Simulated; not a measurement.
# ZnO (P6_3mc): Li_Zn, q = +1, part 2 of 2

One charge state (+1) of a substitutional impurity in ZnO (P6_3mc), run in a cell of 72 host atoms with 1 Zn taken out and 1 Li put in.

Plane-wave PAW DFT, r2SCAN; relaxation and single points of a defect supercell at fixed charge in a uniform background.

So far: The structure; Relaxing the atoms, r2SCAN.

## (3) Levels and charges at this geometry

Level of this step: plane-wave PAW DFT, r2SCAN; single point of a charged defect supercell on the structure relaxed with r2SCAN; PAW set soft_1.

Defect states can disperse in a cell of this size, so the energy is taken again at a 2×2×2 shifted mesh, on the relaxed structure. This run also reports how far each state near the gap is spread, and the spin density at the nuclei.

The sampling is now a 2×2×2 shifted mesh.

qp1_M2.point/input.yaml reads:

```yaml
crystal:
  checkpoint: "../qp1_M2.relax.run"
  host: checkpoint
total_charge: 1
basis:
  ecutwfc: 500
  xc_grid: 2
hamiltonian:
  xc: r2scan
  pseudopotentials: { kind: paw, paw: { folder: soft_1 } }
kpoints:
  mp_grid: { grid: [2, 2, 2], shift: [0.5, 0.5, 0.5] }
magnetization:
  spin_polarized: true
  initial_magnetization: 2
  spin_locking: { lock_magnetization: hard }
scf:
  occupations: { method: fermi_dirac, width: 0.01 }
  max_iter: 100
output:
  forces: true
  eigenvalues: true
  charged_corrections:
    epsilon: [5.3, 5.3, 5.34]
    static_epsilon: [10.07, 10.07, 10.93]
    defect_position: [0.444444, 0.555556, 0.500209]
  eigenstates: { localisation: true }
  populations: true
  efg: {}
checkpoint:
  read: "../qp1_M2.relax.run"
  write: "../qp1_M2.point.run"
  compress: false
  write_wavefunctions: false
  write_every: 100000
```

Launch:

```sh
> dft run input.yaml --threads 4 --pin off --max-ram 15073MiB --backend cpu --events-out ev --progress --plain --runs-dir out
```

Numbers of over 12 decimals in the logs are rounded to 6 here.

What it wrote:

```text
[...]
crystal.checkpoint: the structure is that of <dir>, a `relax` run, at its step 5: its result, under r2scan at a charge of 1 e; 72 atoms read, 0 with a starting moment; crystal.structure_sha256 for this input is
[...]
Crystal: 72 atoms, lattice volume = 850.248 Å³
Basis set: ecut = 500 eV, 21561 PW (Γ), exchange–correlation on 144×144×160 points (8 copies of the dense FFT grid, shifted against one another)
Bands: 392, of which v1, the nominal top of the filled ones, is band 319 counted from 1 (318 counted from 0)
Symmetry: 1 space group operations
[...]
k-points: 4 of 8 (time reversal used)
[...]
Stability of the state it starts from, as read at its close in the collinear treatment: not read, because the mixer in use, unlike msr1, does not test its closes by its own steps (another_mixer); its run was given moments
Starting moments: Σ|m| = 2 μB on 72 of 72 sites; this step starts from the density that it was given
[...]
SCF iter  11: F=-137102.760657 eV  HF=-137102.760657 eV  |F-HF|=2.24e-9  |Δ(HF+E_count)|=   1.24e-7  Δρ=1.16e-6 (↑9.90e-7 ↓1.16e-6)  dr2=2.53e-8  dr2_τ=1.90e-10  dr2_m=3.51e-10  M=2.000 μB ∫|m|=2.424 μB  ethr=1.57e-11  ⟨swp⟩=3.4  Hψ=8310  notcnv=0
SCF 1 converged in 11 iterations: F = -137102.760657 eV  dr2 = 2.53e-8
[...]
this state was not tested for a lower state beside it, because the mixer in use, unlike msr1, does not test its closes by its own steps (another_mixer; see scf.mixing.algorithm and scf.lower_state_search)
SCF converged after 11 iterations
Magnetization: 2.0000 μB (320.0000 up, 318.0000 down)
Absolute magnetization: 2.4359 μB (∫|ρ↑−ρ↓|, with the PAW one-centre terms)
[...]
Per-site moments (μB) at R_I (Å): [(0.011850, 0.812410), (0.011484, 0.812079), (0.044727, 0.810872), [... 69 left out ...]
Free energy (F): -137102.760657 eV
[...]
Internal energy: -137102.757228 eV  (E = F + TS)
E sigma→0 (E₀):  -137102.758942 eV
Entropy (-TS):   -0.003429 eV (-0.048 meV/atom)
Fermi energy:    6.504069 (↑ 7.673403, ↓ 6.436838) eV
[...]
--- Forces (eV/Å), atoms counted from 1 ---
  atom   1  Zn     0.01096346    -0.01165364    -0.00193817
  atom   2  Zn    -0.00077622     0.00981888    -0.00061395
  [... 6 atoms left out ...]
  atom   9  Zn     0.02076544    -0.00019102    -0.00623452
  [... 1 atom left out ...]
  atom  11  O      0.00574587    -0.03222288     0.01940765
  [... 1 atom left out ...]
  atom  13  Zn     0.00740137     0.00634478     0.00236424
  [... 19 atoms left out ...]
  atom  33  Zn     0.00184366    -0.01226805    -0.00390262
  [... 1 atom left out ...]
  atom  35  O      0.00192580     0.00501185     0.02113373
  [... 2 atoms left out ...]
  atom  38  Li     0.01658541     0.00123112    -0.01088221
  [... 1 atom left out ...]
  atom  40  O     -0.00517107     0.01374077     0.01521268
  atom  41  Zn    -0.00555066    -0.02290971    -0.01182277
  [... 1 atom left out ...]
  atom  43  O      0.03864542     0.02047338     0.03049358
  [... 1 atom left out ...]
  atom  45  Zn    -0.02856291    -0.01536779    -0.00966313
  [... 27 atoms left out ...]
  max |Σ_I F_I| component: 1.68e-2 eV/Å
--- PAW observables at the nuclei: V_zz in 10²¹ V/m², potentials from the cell's mean, atoms counted from 1 ---
  [... 16 lines on atoms farther from the defect left out ...]
  atom   9  Zn V_zz =    -1.878589   η = 0.2461   by run symmetry: allowed
            electrostatic potential = -3945.475694 V   contact ρ = 169865.976944 e/Å³   contact ρ_s (e/Å³): all electrons -0.338970, valence -0.313801
  [... 2 lines on atoms farther from the defect left out ...]
  atom  11  O  V_zz =    -4.498472   η = 0.0598   by run symmetry: allowed
[...]
atom  13  Zn V_zz =    -2.309260   η = 0.4491   by run symmetry: allowed
[...]
atom  33  Zn V_zz =    -1.867751   η = 0.3566   by run symmetry: allowed
[...]
atom  35  O  V_zz =    -4.217481   η = 0.0017   by run symmetry: allowed
[...]
atom  38  Li V_zz =    +0.008705   η = 0.4034   by run symmetry: allowed
[...]
atom  40  O  V_zz =    -4.660038   η = 0.0298   by run symmetry: allowed
[...]
atom  41  Zn V_zz =    -1.889923   η = 0.2469   by run symmetry: allowed
[...]
atom  43  O  V_zz =    -4.475903   η = 0.0506   by run symmetry: allowed
[...]
atom  45  Zn V_zz =    -2.255136   η = 0.4383   by run symmetry: allowed
[...]
F Makov-Payne    = n/a  (the rows are of the electrons' constant alone; dft place-levels tells what screens the charge)
[...]
--- Band table (eV; the first three rows and the last of 8) ---
[...]
[... further k-points left out ...]
--- Löwdin populations: 72 sites ---
  site symbol       q [e]    m [muB]
     0     Zn     10.5084     0.0057
     1     Zn     10.5075     0.0055
  [... 6 atoms left out ...]
     8     Zn     10.5009     0.0094
  [... 1 atom left out ...]
    10      O      7.2610     0.0843
  [... 1 atom left out ...]
    12     Zn     10.4992     0.0100
  [... 19 atoms left out ...]
    32     Zn     10.5001     0.0099
  [... 1 atom left out ...]
    34      O      7.2581     0.0898
  [... 2 atoms left out ...]
    37     Li      2.3042    -0.0033
  [... 1 atom left out ...]
    39      O      7.2626     0.0806
    40     Zn     10.5008     0.0095
  [... 1 atom left out ...]
    42      O      7.2603     0.0851
  [... 1 atom left out ...]
    44     Zn     10.4993     0.0100
  [... 27 atoms left out ...]
  spilling = 0.009003 (of n_electrons = 638.000000)
```

Run time: 6.1 min. Hardware: 4 threads of Arm Neoverse V2, shared host; peak memory 8.2 GiB.

Reading the cycles: dr2 is the Hartree energy of the density residual (eV), the measure of convergence; HF is the Harris–Foulkes estimate of the energy, which meets the free energy F at convergence.

Under r2SCAN at a 2×2×2 shifted mesh the largest force component on this structure is 0.04 eV/Å.

From eigenstates.tsv, first k-point; energies on the run's zero. The participation number counts the atoms that a state is spread over, of 72; bands count from 0.

| spin | band | energy (eV) | occupation | participation | largest share on | share |
| --- | --- | --- | --- | --- | --- | --- |
| down | 312 | 6.131 | 1.00 | 50.2 | O11 | 0.05 |
| down | 313 | 6.252 | 1.00 | 44.7 | O35 | 0.04 |
| down | 314 | 6.280 | 1.00 | 58.1 | O40 | 0.04 |
| down | 315 | 6.297 | 1.00 | 45.7 | O40 | 0.04 |
| down | 316 | 6.307 | 1.00 | 56.7 | O35 | 0.04 |
| down | 317 | 6.331 | 1.00 | 52.3 | O11 | 0.05 |
| down | 318 | 6.459 | 0.10 | 55.3 | O40 | 0.04 |
| down | 319 | 6.530 | 0.00 | 55.1 | O35 | 0.04 |
| down | 320 | 9.416 | 0.00 | 70.4 | O55 | 0.02 |
| down | 321 | 10.252 | 0.00 | 59.0 | O63 | 0.02 |
| down | 322 | 10.342 | 0.00 | 58.3 | Zn34 | 0.03 |
| up | 314 | 6.190 | 1.00 | 61.4 | O40 | 0.03 |
| up | 315 | 6.211 | 1.00 | 44.5 | O40 | 0.04 |
| up | 316 | 6.221 | 1.00 | 59.7 | O35 | 0.03 |
| up | 317 | 6.238 | 1.00 | 56.9 | O11 | 0.04 |
| up | 318 | 6.369 | 1.00 | 59.5 | O40 | 0.03 |
| up | 319 | 6.431 | 1.00 | 61.1 | O35 | 0.03 |
| up | 320 | 9.379 | 0.00 | 70.5 | O55 | 0.02 |
| up | 321 | 10.213 | 0.00 | 59.0 | O63 | 0.02 |
| up | 322 | 10.303 | 0.00 | 58.2 | Zn34 | 0.03 |
| up | 323 | 10.546 | 0.00 | 68.2 | O55 | 0.02 |
| up | 324 | 11.134 | 0.00 | 56.6 | O27 | 0.03 |

Valence electrons by atom (Löwdin), nearest atoms first, with the excess over far atoms of the same element, which can also hold differences between inequivalent host sites (the log counts sites from 0):

| atom | distance from the centre (Å) | electrons | excess |
| --- | --- | --- | --- |
| Li38 | 0.01 | 2.304 | - |
| O43 | 1.98 | 7.260 | -0.031 |
| O11 | 1.99 | 7.261 | -0.030 |
| O40 | 1.99 | 7.263 | -0.029 |
| O35 | 1.99 | 7.258 | -0.033 |
| Zn41 | 3.16 | 10.501 | -0.006 |
| Zn13 | 3.16 | 10.499 | -0.008 |
| Zn33 | 3.16 | 10.500 | -0.007 |

The largest moments in the atoms' spheres: O35 0.08, O43 0.07, O11 0.07, O40 0.07, O36 0.06, O27 0.05 μB.

Contact couplings A = (2/3) μ0 ge μB gN μN ρs / (2S h), for each element's most abundant magnetic isotope:

| atom | isotope | distance from the centre (Å) | contact spin density (e/Å³) | A (MHz) |
| --- | --- | --- | --- | --- |
| Zn30 | 67Zn | 3.21 | -0.378 | -7.8 |
| Zn62 | 67Zn | 3.21 | -0.377 | -7.8 |
| Zn46 | 67Zn | 3.20 | -0.374 | -7.8 |
| Zn14 | 67Zn | 3.20 | -0.373 | -7.7 |
| Zn37 | 67Zn | 3.17 | -0.359 | -7.5 |
| Zn33 | 67Zn | 3.16 | -0.356 | -7.4 |
| Zn70 | 67Zn | 3.20 | -0.355 | -7.4 |
| Zn6 | 67Zn | 3.20 | -0.354 | -7.3 |
| Zn45 | 67Zn | 3.16 | -0.350 | -7.3 |
| Zn13 | 67Zn | 3.16 | -0.349 | -7.2 |

From the caveats of place-levels on the r2SCAN run of this state at a 2×2×2 shifted mesh, each cut to its opening words:

- charge +1 (2 μB): it parts from the run at its places by a charge that spreads by about 3.8 Å along one vector (1.8 Å or more is wide), by its potential at epsilon [5.3, 5.3, [...]
- charge +1 (2 μB): its moments are held at its close (magnetization.spin_locking), by a field of 0.057 eV a Bohr magneton, and its energy and levels are of the state that this [...]
- charge +1 (2 μB): flagged: stability check not made

## (4) Summary of results

```
charge                                                                 : +1
total moment                                                           : 2.00 μB, locked in the input
energy over the lowest state of this charge, uncorrected               : 0.06 eV
energy gained in the first finished relaxation of this state as set up : 1.23 eV, from the randomly displaced start
largest displacement from the ideal sites                              : 0.05 Å
neighbours of Li38                                                     : O 1.98, O 1.98, O 1.98, O 1.99, Zn 3.15, Zn 3.16, Zn 3.16, Zn 3.17, Zn 3.17, Zn 3.17, Zn 3.20, Zn 3.20, Zn 3.20, Zn 3.20 Å
move of Li38 off its site                                              : 0.01 Å
states at the filling edge                                             : filled in part
largest moment in an atom's sphere                                     : 0.08 μB on O35; 2 others come within a tenth of that
```

At charge +1 the cell relaxes by 1.23 eV from its start (a figure that depends in part on that start) in its first finished relaxation; after the last one (r2SCAN) atoms stand up to 0.05 Å from the ideal sites. place-levels (r2SCAN) holds charge +1 at 0 μB (lowest) and 2 μB (0.07 eV over the lowest), and puts (+1/0) at 0.00 eV (with band filling) above the valence top, with a gap of 1.23 eV. Another run of this charge, with another spin or start, lies 0.06 eV lower under r2SCAN at a 2×2×2 shifted mesh, a margin that sampling or further relaxation can turn. The energy fell by 1.233 eV from the randomly displaced start; against the sites as typed, Zn13 ends farthest off, by 0.05 Å, once the mean shift is taken out. Under r2SCAN at a 2×2×2 shifted mesh, some levels at the filling edge are filled in part, under a smearing of 0.01 eV. Under r2SCAN the spin or a carrier reads as spread out; as far as it is, those hyperfine couplings shrink as the cell grows and aren't those of a centre alone. Keep in mind: r2SCAN makes the gap too small and tends to spread out bound carriers.

[Logs are printed without paths, hosts, clocks, repeated set-up lines and the standing remarks that a program may print on its own settings, such as how far it seeks lower states.]

[Hosts, paths, dates, database ids (printed as entryN), source tags and the programs' standing remarks are cut or masked in the printed files.]

[A defect's name tells the site on which it was built; relaxed atoms can leave that site.]

[For some hosts the program warned that the k-mesh of the response run may be too coarse for force constants and the static dielectric constant; such warnings are not shown here.]
